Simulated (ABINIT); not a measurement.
# Excitons of AlP (F-43m): kernels and approximations, part 2 of 3

Aim: the absorption spectrum of AlP (F-43m) with electron-hole interaction, and what each part of the kernel does.

ABINIT 10.8.3; PBE and many-body steps on it, plane waves. Known limits of the many-body steps: not at the basis limit; coarse k mesh; bindings not settled in the k mesh.

So far. Step 5 (Dielectric constant by perturbation theory): The field response gives a mean ε∞ of 8.14, which the model screening below takes as its input. Step 6 (Excitons): The lowest state lies at 3.926 eV, 0.290 eV under the direct gap.

The database entry behind the starting cell differs from later determinations by our own check (0.1 to 0.3 % short, probably kX units), so it need not match the best structure at ambient conditions.

**7. Model screening**

Level of this step: Bethe-Salpeter equation on PBE with a scissors shift, plane waves, norm-conserving pseudopotentials (ABINIT).

Contents of run.abi:

```
acell 3*1.0 Angstrom
rprim 
  -0.000000000000 2.725500000000 2.725500000000
  2.725500000000 -0.000000000000 2.725500000000
  2.725500000000 2.725500000000 -0.000000000000
ntypat 2
znucl 13 15
natom 2
typat 1 2
xred 
  0.000000000000 0.000000000000 0.000000000000
  0.250000000000 0.250000000000 0.250000000000
pp_dirpath "pseudos"
pseudos "Al.upf, P.upf"
ecut 18
ngkpt 4 4 4
nshiftk 1
shiftk 0 0 0
kptopt 1
chksymbreak 0
istwfk *1
occopt 1
irdwfk 1
optdriver 99
bs_calctype 1
mbpt_sciss 0.891 eV
bs_loband 2
nband 5
bs_exchange_term 1
bs_coulomb_term 21
bs_coupling 0
bs_algorithm 1
bs_freq_mesh 0 7 0.05 eV
zcut 0.1 eV
ecuteps 3
ecutwfn 12
inclvkb 2
mdf_epsinf 8.14
irdden 1
indata_prefix "in"
outdata_prefix "out"
tmpdata_prefix "tmp"
```

Run with:

```bash
$ OMP_NUM_THREADS=1 mpirun -n 8 abinit run.abi > log
```

Numbers of over 12 decimals in the logs are rounded to 6 here.

Output:

```text
.Version 10.8.3 of ABINIT. v10.8.2 released Aug 2026.

 Symmetries : space group F-4 3 m (#216); Bravais cF (face-center cubic)
[... echo of the input left out ...]
== DATASET  1 ==================================================================
-   mpi_nproc: 8, omp_nthreads: 1 (-1 if OMP is not activated)

--- !DatasetInfo
iteration_state: {dtset: 1, }
dimensions: {natom: 2, nkpt: 8, mband: 5, nsppol: 1, nspinor: 1, nspden: 1, mpw: 560, }
cutoff_energies: {ecut:  12.0, pawecutdg:  -1.0, }
electrons: {nelect:   8.00000000E+00, charge:   0.00000000E+00, occopt:   1.00000000E+00, tsmear:   1.00000000E-02, }

 Exciton: Calculation of dielectric properties by solving the Bethe-Salpeter equation
 in frequency domain and reciprocal space on a transitions basis set.
 Based on a program developed by L. Reining, V. Olevano, F. Sottile,
 S. Albrecht, and G. Onida. Incorporated in ABINIT by M. Giantomassi.

.Using double precision arithmetic ; gwpc =  8

[... cell and pseudopotentials left out ...]
--------------------------------------------------------------------------------

 ==== K-mesh for the wavefunctions ====
 Number of points in the irreducible wedge :     8
[... list of points left out ...]
 Together with 24 symmetry operations and time-reversal symmetry
 yields    64 points in the full Brillouin Zone.

 ==== Q-mesh for the screening function ====
 Number of points in the irreducible wedge :     8
[... list of points left out ...]
 Together with 24 symmetry operations and time-reversal symmetry
 yields    64 points in the full Brillouin Zone.

 vcoul_init : cutoff-mode = AUXILIARY_FUNCTION
 q-points for optical limit:   1
     1)      0.000010    0.000020    0.000030
 setmesh: FFT mesh size selected  =    18x   18x   18
          total number of points  =         5832
[...]
average of density, n =  0.029276
 r_s =    2.0128
 omega_plasma =   16.5049 [eV]

. Writing resonant excitonic Hamiltonian on file out_BSR; file size=   0.00 [Gb].
 Direct diagonalization of the resonant excitonic Hamiltonian, Matrix size= 192
. Using LAPACK sequential version.
 Excitonic eigenvalues in eV up to n=   32
   3.86312   3.86431   3.86442   4.10041   4.10794   4.10840   4.12567   4.12883
   4.12908   4.13627   4.13650   4.21751   4.22027   4.22086   4.22723   4.22919
   4.22989   4.30552   4.30746   4.31464   4.32544   4.32568   4.32870   4.33516
   4.33518   4.33524   4.33533   4.33534   4.34011   4.34013   4.34015   4.34032

 First excitonic eigenvalue=    3.86 [eV]
 Last  excitonic eigenvalue=    9.84 [eV]

 GW  direct gap       4.22  0.00 [eV]
 EXC direct gap       3.86  0.00 [eV]
 EXC binding energy   0.35  0.00 [eV]

 Excitonic eigenvalues up to the GW energy gap [eV]
  1 (  3.86  0.00)
  2 (  3.86  0.00)
  3 (  3.86  0.00)
[...]
10 (  4.14  0.00)
 11 (  4.14  0.00)

 Macroscopic dielectric function:
 omega [eV] <KS_RPA_nlf>  <GW_RPA_nlf>  <BSE>
   0.0000   9.4153   0.0000   7.9030   0.0000   8.6767   0.0000
   0.0500   9.4166   0.0052   7.9037   0.0028   8.6776   0.0040
   0.1000   9.4205   0.0104   7.9058   0.0057   8.6806   0.0079
[...]
0.4000   9.4990   0.0424   7.9484   0.0229   8.7403   0.0322
   0.4500   9.5215   0.0480   7.9606   0.0259   8.7574   0.0364

 Writing KS-RPA macroscopic dielectric function without local fields to file: out_RPA_NLF_MDF
 Writing GW-RPA macroscopic dielectric function without local fields to file: out_GW_NLF_MDF
 Writing EXC Macroscopic dielectric function to file: out_EXC_MDF

== END DATASET(S) ==============================================================
================================================================================

 -outvars: echo values of variables after computation  --------
           etotal      0.0000000000E+00
            nband           5
             nkpt           8
          spgroup         216
 [... the other variables as echoed above ...]

 Calculation completed.
```

Run time: 2 s. Hardware: 8 MPI ranks of Arm Neoverse V2, shared host; peak memory 0.07 GiB.

This step gave:

* direct gap of the transition levels: 4.216 eV
* transitions in the window: 192
* first strong exciton (over a fiftieth of the strongest listed): 3.863 eV
* lowest state: 3.863 eV
* binding of the lowest state below the direct gap: 0.3529 eV
* Coulomb term of one mesh cell: 0.3658 eV

The binding is 0.96 times the screened Coulomb term of one mesh cell (0.37 eV), so it is not shown settled.

The lowest state lies at 3.863 eV, 0.353 eV under the direct gap.

The ε₂ has structure finer than the step of the table below, so its rows give means over 0.25 eV, whole bins alone (the curve runs from 0 to 6.95 eV). Peaks (eV: height): BSE 4.100: 55.3, 4.900: 45.4; no electron-hole interaction 4.650: 45.4, 5.250: 62.6; Kohn-Sham, no shift 3.750: 44.8, 4.350: 63.5.

Mean over the three Cartesian directions of q; broadening 0.1 eV; transition window only. Limits: finite bands, cutoff and mesh; coarse k mesh; exciton not shown settled in the k mesh. ε₂ against photon energy; means over each step:

```tsv
photon energy (eV)	BSE	no electron-hole interaction	Kohn-Sham, no shift
0.25	0.0200	0.0142	0.0262
0.50	0.0408	0.0289	0.0538
0.75	0.0633	0.0446	0.0841
1.00	0.0888	0.0618	0.119
1.25	0.119	0.0812	0.161
1.50	0.155	0.104	0.215
1.75	0.201	0.131	0.286
2.00	0.261	0.165	0.386
2.25	0.344	0.208	0.536
2.50	0.466	0.266	0.785
2.75	0.657	0.345	1.27
3.00	0.992	0.461	2.56
3.25	1.69	0.644	8.77
3.50	3.72	0.966	22.0
3.75	15.9	1.66	39.1
4.00	37.6	4.19	21.5
4.25	40.5	12.7	44.5
4.50	16.6	32.8	36.4
4.75	29.6	31.4	16.3
5.00	29.6	26.9	3.91
5.25	14.8	48.6	2.26
5.50	3.59	28.1	2.57
5.75	1.91	7.88	1.31
6.00	2.80	2.77	0.712
6.25	1.64	2.53	0.592
6.50	0.794	1.94	1.14
6.75	0.553	1.02	1.05
```

**8. Empty states on the mesh, 6×6×6 mesh, 16 bands**

This step: DFT, PBE, plane waves, norm-conserving pseudopotentials.

Contents of run.abi:

```
acell 3*1.0 Angstrom
rprim 
  -0.000000000000 2.725500000000 2.725500000000
  2.725500000000 -0.000000000000 2.725500000000
  2.725500000000 2.725500000000 -0.000000000000
ntypat 2
znucl 13 15
natom 2
typat 1 2
xred 
  0.000000000000 0.000000000000 0.000000000000
  0.250000000000 0.250000000000 0.250000000000
pp_dirpath "pseudos"
pseudos "Al.upf, P.upf"
ecut 18
ngkpt 6 6 6
nshiftk 1
shiftk 0 0 0
kptopt 1
chksymbreak 0
iscf -2
irdden 1
istwfk *1
nband 16
nbdbuf 4
tolwfr 1e-09
nstep 60
prtvol 0
indata_prefix "in"
outdata_prefix "out"
tmpdata_prefix "tmp"
```

Output:

```text
.Version 10.8.3 of ABINIT. v10.8.2 released Aug 2026.

 Symmetries : space group F-4 3 m (#216); Bravais cF (face-center cubic)
[... echo of the input left out ...]
== DATASET  1 ==================================================================
-   mpi_nproc: 8, omp_nthreads: 1 (-1 if OMP is not activated)

--- !DatasetInfo
iteration_state: {dtset: 1, }
dimensions: {natom: 2, nkpt: 16, mband: 16, nsppol: 1, nspinor: 1, nspden: 1, mpw: 1018, }
cutoff_energies: {ecut:  18.0, pawecutdg:  -1.0, }
[...]
kpt#   1, nband= 16, wtk=  0.00463, kpt=  0.0000  0.0000  0.0000 (reduced coord)
  -0.28161    0.14241    0.14241    0.14241    0.26461    0.31015    0.31015    0.31015
   0.46655    0.46655    0.52201    0.59398    0.59398    0.59398    0.74059    1.01859
 prteigrs : prtvol=0 or 1, do not print more k-points.

== END DATASET(S) ==============================================================
================================================================================

 -outvars: echo values of variables after computation  --------
            nband          16
             nkpt          16
          spgroup         216
 [... the other variables as echoed above ...]

 Calculation completed.
```

Elapsed: 2.1 s, on 8 MPI ranks; peak memory 0.07 GiB.

This step gave:

- gap: 1.564 eV
- k of the valence top: 0, 0, 0
- k of the conduction bottom: 0.5, 0.5, 0
- least direct gap: 3.325 eV
- k points computed: 16
- lowest point of the top converged band, above the valence top: 12.20 eV

On this mesh the gap is 1.564 eV.

**9. k mesh (6×6×6)**

This step: Bethe-Salpeter equation on PBE with a scissors shift, plane waves, norm-conserving pseudopotentials.

Edit run.abi of step 8 so:

```diff
@@ -20,10 +20,21 @@
 chksymbreak 0
-iscf -2
+istwfk *1
+occopt 1
+irdwfk 1
+optdriver 99
+bs_calctype 1
+mbpt_sciss 0.891 eV
+bs_loband 2
+nband 5
+bs_exchange_term 1
+bs_coulomb_term 21
+bs_coupling 0
+bs_algorithm 1
+bs_freq_mesh 0 7 0.05 eV
+zcut 0.1 eV
+ecuteps 3
+ecutwfn 12
+inclvkb 2
+mdf_epsinf 8.14
 irdden 1
-istwfk *1
-nband 16
-nbdbuf 4
-tolwfr 1e-09
-nstep 60
-prtvol 0
 indata_prefix "in"
```

Output:

```text
.Version 10.8.3 of ABINIT. v10.8.2 released Aug 2026.

 Symmetries : space group F-4 3 m (#216); Bravais cF (face-center cubic)
[... echo of the input left out ...]
== DATASET  1 ==================================================================
-   mpi_nproc: 8, omp_nthreads: 1 (-1 if OMP is not activated)

--- !DatasetInfo
iteration_state: {dtset: 1, }
dimensions: {natom: 2, nkpt: 16, mband: 5, nsppol: 1, nspinor: 1, nspden: 1, mpw: 556, }
cutoff_energies: {ecut:  12.0, pawecutdg:  -1.0, }
electrons: {nelect:   8.00000000E+00, charge:   0.00000000E+00, occopt:   1.00000000E+00, tsmear:   1.00000000E-02, }

 Exciton: Calculation of dielectric properties by solving the Bethe-Salpeter equation
 in frequency domain and reciprocal space on a transitions basis set.
 Based on a program developed by L. Reining, V. Olevano, F. Sottile,
 S. Albrecht, and G. Onida. Incorporated in ABINIT by M. Giantomassi.

.Using double precision arithmetic ; gwpc =  8

[... cell and pseudopotentials left out ...]
--------------------------------------------------------------------------------

 ==== K-mesh for the wavefunctions ====
 Number of points in the irreducible wedge :    16
[... list of points left out ...]
 Together with 24 symmetry operations and time-reversal symmetry
 yields   216 points in the full Brillouin Zone.

 ==== Q-mesh for the screening function ====
 Number of points in the irreducible wedge :    16
[... list of points left out ...]
 Together with 24 symmetry operations and time-reversal symmetry
 yields   216 points in the full Brillouin Zone.

 vcoul_init : cutoff-mode = AUXILIARY_FUNCTION
 q-points for optical limit:   1
     1)      0.000010    0.000020    0.000030
 setmesh: FFT mesh size selected  =    18x   18x   18
[...]
q = (  0.819719  0.819719  0.000000) [r.l.u.]
 Number of electrons calculated from density =    7.9998; Expected =    8.0000
 average of density, n =  0.029276
 r_s =    2.0128
 omega_plasma =   16.5049 [eV]

. Writing resonant excitonic Hamiltonian on file out_BSR; file size=   0.00 [Gb].
 Direct diagonalization of the resonant excitonic Hamiltonian, Matrix size= 648
. Using LAPACK sequential version.
 Excitonic eigenvalues in eV up to n=   32
   3.97241   3.97258   3.97259   4.21810   4.22233   4.22236   4.22997   4.23115
   4.23116   4.24247   4.24250   4.31324   4.31473   4.32151   4.32301   4.32540
   4.32696   4.32885   4.32950   4.33218   4.33292   4.33353   4.33391   4.33401
   4.33425   4.33442   4.33448   4.33459   4.33471   4.33477   4.33483   4.33499

 First excitonic eigenvalue=    3.97 [eV]
 Last  excitonic eigenvalue=    9.73 [eV]

 GW  direct gap       4.22  0.00 [eV]
 EXC direct gap       3.97  0.00 [eV]
 EXC binding energy   0.24  0.00 [eV]

 Excitonic eigenvalues up to the GW energy gap [eV]
  1 (  3.97  0.00)
  2 (  3.97  0.00)
  3 (  3.97  0.00)

 Macroscopic dielectric function:
 omega [eV] <KS_RPA_nlf>  <GW_RPA_nlf>  <BSE>
   0.0000   7.0370   0.0000   5.9952   0.0000   6.3975   0.0000
   0.0500   7.0379   0.0034   5.9957   0.0019   6.3981   0.0024
   0.1000   7.0404   0.0068   5.9971   0.0038   6.3999   0.0048
[...]
0.4000   7.0916   0.0276   6.0256   0.0153   6.4364   0.0196
   0.4500   7.1063   0.0312   6.0337   0.0173   6.4469   0.0222

 Writing KS-RPA macroscopic dielectric function without local fields to file: out_RPA_NLF_MDF
 Writing GW-RPA macroscopic dielectric function without local fields to file: out_GW_NLF_MDF
 Writing EXC Macroscopic dielectric function to file: out_EXC_MDF

== END DATASET(S) ==============================================================
================================================================================

 -outvars: echo values of variables after computation  --------
           etotal      0.0000000000E+00
            nband           5
             nkpt          16
          spgroup         216
 [... the other variables as echoed above ...]

 Calculation completed.
```

It took 5.3 s on 8 MPI ranks; peak memory 0.52 GiB.

This step gave:

* direct gap of the transition levels: 4.216 eV
* transitions in the window: 648
* first strong exciton (over a fiftieth of the strongest listed): 3.972 eV
* lowest state: 3.972 eV
* binding of the lowest state below the direct gap: 0.2436 eV
* Coulomb term of one mesh cell: 0.2439 eV

The binding is 1.00 times the screened Coulomb term of one mesh cell (0.24 eV), so it is not shown settled.

The lowest state lies at 3.972 eV, 0.244 eV under the direct gap.

The ε₂ has structure finer than the step of the table below, so its rows give means over 0.2 eV, whole bins alone (the curve runs from 0 to 6.95 eV). Peaks (eV: height): BSE 4.25: 30.4, 5.15: 34.8; no electron-hole interaction 5.45: 48.1; Kohn-Sham, no shift 4.55: 47.6.

Mean over the three Cartesian directions of q; broadening 0.1 eV; transition window only. Limits: finite bands, cutoff and mesh; exciton not shown settled in the k mesh. The ε₂ by photon energy; means over each step:

```tsv
photon energy (eV)	BSE	no electron-hole interaction	Kohn-Sham, no shift
0.2	0.00974	0.00760	0.0137
0.4	0.0197	0.0153	0.0277
0.6	0.0301	0.0234	0.0426
0.8	0.0413	0.0318	0.0587
1.0	0.0535	0.0410	0.0768
1.2	0.0671	0.0511	0.0976
1.4	0.0826	0.0623	0.122
1.6	0.101	0.0750	0.152
1.8	0.122	0.0898	0.189
2.0	0.149	0.107	0.238
2.2	0.181	0.128	0.303
2.4	0.224	0.154	0.394
2.6	0.280	0.186	0.533
2.8	0.357	0.227	0.767
3.0	0.470	0.283	1.24
3.2	0.647	0.360	2.82
3.4	0.957	0.473	5.94
3.6	1.62	0.653	16.0
3.8	3.82	0.985	18.4
4.0	10.1	1.83	20.7
4.2	24.5	4.48	23.7
4.4	22.6	10.2	27.3
4.6	20.5	18.8	39.6
4.8	22.4	19.5	12.5
5.0	24.6	23.2	4.32
5.2	28.6	23.7	2.68
5.4	9.44	38.4	3.31
5.6	3.53	24.1	2.06
5.8	2.26	6.30	1.57
6.0	2.56	3.16	3.40
6.2	2.35	2.85	2.51
6.4	1.29	2.98	1.69
6.6	2.53	1.49	1.51
6.8	2.91	2.47	0.808
```

The window of bands is narrower than in the first exciton run, so this row is not like for like with it.

**10. Empty states on the mesh, 8×8×8 mesh, 16 bands**

This step: DFT, PBE, plane waves, norm-conserving pseudopotentials.

Contents of run.abi:

```
acell 3*1.0 Angstrom
rprim 
  -0.000000000000 2.725500000000 2.725500000000
  2.725500000000 -0.000000000000 2.725500000000
  2.725500000000 2.725500000000 -0.000000000000
ntypat 2
znucl 13 15
natom 2
typat 1 2
xred 
  0.000000000000 0.000000000000 0.000000000000
  0.250000000000 0.250000000000 0.250000000000
pp_dirpath "pseudos"
pseudos "Al.upf, P.upf"
ecut 18
ngkpt 8 8 8
nshiftk 1
shiftk 0 0 0
kptopt 1
chksymbreak 0
iscf -2
irdden 1
istwfk *1
nband 16
nbdbuf 4
tolwfr 1e-09
nstep 60
prtvol 0
indata_prefix "in"
outdata_prefix "out"
tmpdata_prefix "tmp"
```

Output:

```text
.Version 10.8.3 of ABINIT. v10.8.2 released Aug 2026.

 Symmetries : space group F-4 3 m (#216); Bravais cF (face-center cubic)
[... echo of the input left out ...]
== DATASET  1 ==================================================================
-   mpi_nproc: 8, omp_nthreads: 1 (-1 if OMP is not activated)

--- !DatasetInfo
iteration_state: {dtset: 1, }
dimensions: {natom: 2, nkpt: 29, mband: 16, nsppol: 1, nspinor: 1, nspden: 1, mpw: 1012, }
cutoff_energies: {ecut:  18.0, pawecutdg:  -1.0, }
[...]
kpt#   1, nband= 16, wtk=  0.00195, kpt=  0.0000  0.0000  0.0000 (reduced coord)
  -0.28161    0.14241    0.14241    0.14241    0.26461    0.31015    0.31015    0.31015
   0.46655    0.46655    0.52201    0.59398    0.59398    0.59398    0.74059    1.01859
 prteigrs : prtvol=0 or 1, do not print more k-points.

== END DATASET(S) ==============================================================
================================================================================

 -outvars: echo values of variables after computation  --------
            nband          16
             nkpt          29
          spgroup         216
 [... the other variables as echoed above ...]

 Calculation completed.
```

It took 2.6 s on 8 MPI ranks; peak memory 0.07 GiB; 20 s of CPU time.

This step gave:

* gap: 1.564 eV
* k of the valence top: 0, 0, 0
* k of the conduction bottom: 0.5, 0.5, 0
* least direct gap: 3.325 eV
* k points computed: 29
* lowest point of the top converged band, above the valence top: 11.84 eV

On this mesh the gap is 1.564 eV.

**11. k mesh (8×8×8)**

This step: Bethe-Salpeter equation on PBE with a scissors shift, plane waves, norm-conserving pseudopotentials.

Edit run.abi of step 10 so:

```diff
@@ -20,10 +20,21 @@
 chksymbreak 0
-iscf -2
+istwfk *1
+occopt 1
+irdwfk 1
+optdriver 99
+bs_calctype 1
+mbpt_sciss 0.891 eV
+bs_loband 2
+nband 5
+bs_exchange_term 1
+bs_coulomb_term 21
+bs_coupling 0
+bs_algorithm 1
+bs_freq_mesh 0 7 0.05 eV
+zcut 0.1 eV
+ecuteps 3
+ecutwfn 12
+inclvkb 2
+mdf_epsinf 8.14
 irdden 1
-istwfk *1
-nband 16
-nbdbuf 4
-tolwfr 1e-09
-nstep 60
-prtvol 0
 indata_prefix "in"
```

Output:

```text
.Version 10.8.3 of ABINIT. v10.8.2 released Aug 2026.

 Symmetries : space group F-4 3 m (#216); Bravais cF (face-center cubic)
[... echo of the input left out ...]
== DATASET  1 ==================================================================
-   mpi_nproc: 8, omp_nthreads: 1 (-1 if OMP is not activated)

--- !DatasetInfo
iteration_state: {dtset: 1, }
dimensions: {natom: 2, nkpt: 29, mband: 5, nsppol: 1, nspinor: 1, nspden: 1, mpw: 560, }
cutoff_energies: {ecut:  12.0, pawecutdg:  -1.0, }
[...]
Writing KS-RPA macroscopic dielectric function without local fields to file: out_RPA_NLF_MDF
 Writing GW-RPA macroscopic dielectric function without local fields to file: out_GW_NLF_MDF
 Writing EXC Macroscopic dielectric function to file: out_EXC_MDF

== END DATASET(S) ==============================================================
================================================================================

 -outvars: echo values of variables after computation  --------
           etotal      0.0000000000E+00
            nband           5
             nkpt          29
          spgroup         216
 [... the other variables as echoed above ...]

 Calculation completed.
```

The job ended after 28 s (8 MPI ranks; peak memory 0.64 GiB; 3.8 min of CPU time).

Numbers from this step:

```
direct gap of the transition levels                            : 4.216 eV
transitions in the window                                      : 1536
first strong exciton (over a fiftieth of the strongest listed) : 4.031 eV
lowest state                                                   : 4.031 eV
binding of the lowest state below the direct gap               : 0.1848 eV
Coulomb term of one mesh cell                                  : 0.1829 eV
```

The binding is 1.0 times the screened Coulomb term of one mesh cell (0.18 eV), so it is not shown settled.

The lowest state lies at 4.031 eV, 0.185 eV under the direct gap.

The window of bands is narrower than in the first exciton run, so this row is not like for like with it.

(Continued in part 3 of 3.)

[Paths, hosts, dates, memory and timing lines, banners, echoed tables and standing remarks are left out of the program output.]

[Logs are printed without paths, hosts, clocks, repeated set-up lines and the standing remarks that a program may print on its own settings, such as how far it seeks lower states.]

[Runs of the session that timed out or met a known fault of the program may be left out.]

[Hosts, paths, dates, database ids (printed as entryN), source tags and the programs' standing remarks are cut or masked in the printed files.]

[G0W0 gaps are taken among the corrected bands and points alone; a level outside them can change the order at an edge.]

[Where the unnamed code stands beside ABINIT at settings called matched, ABINIT's density can come from a denser mesh and the files from another edition; pairs whose starting gaps differed by over 0.03 eV were left out, so agreement reads better than it is.]
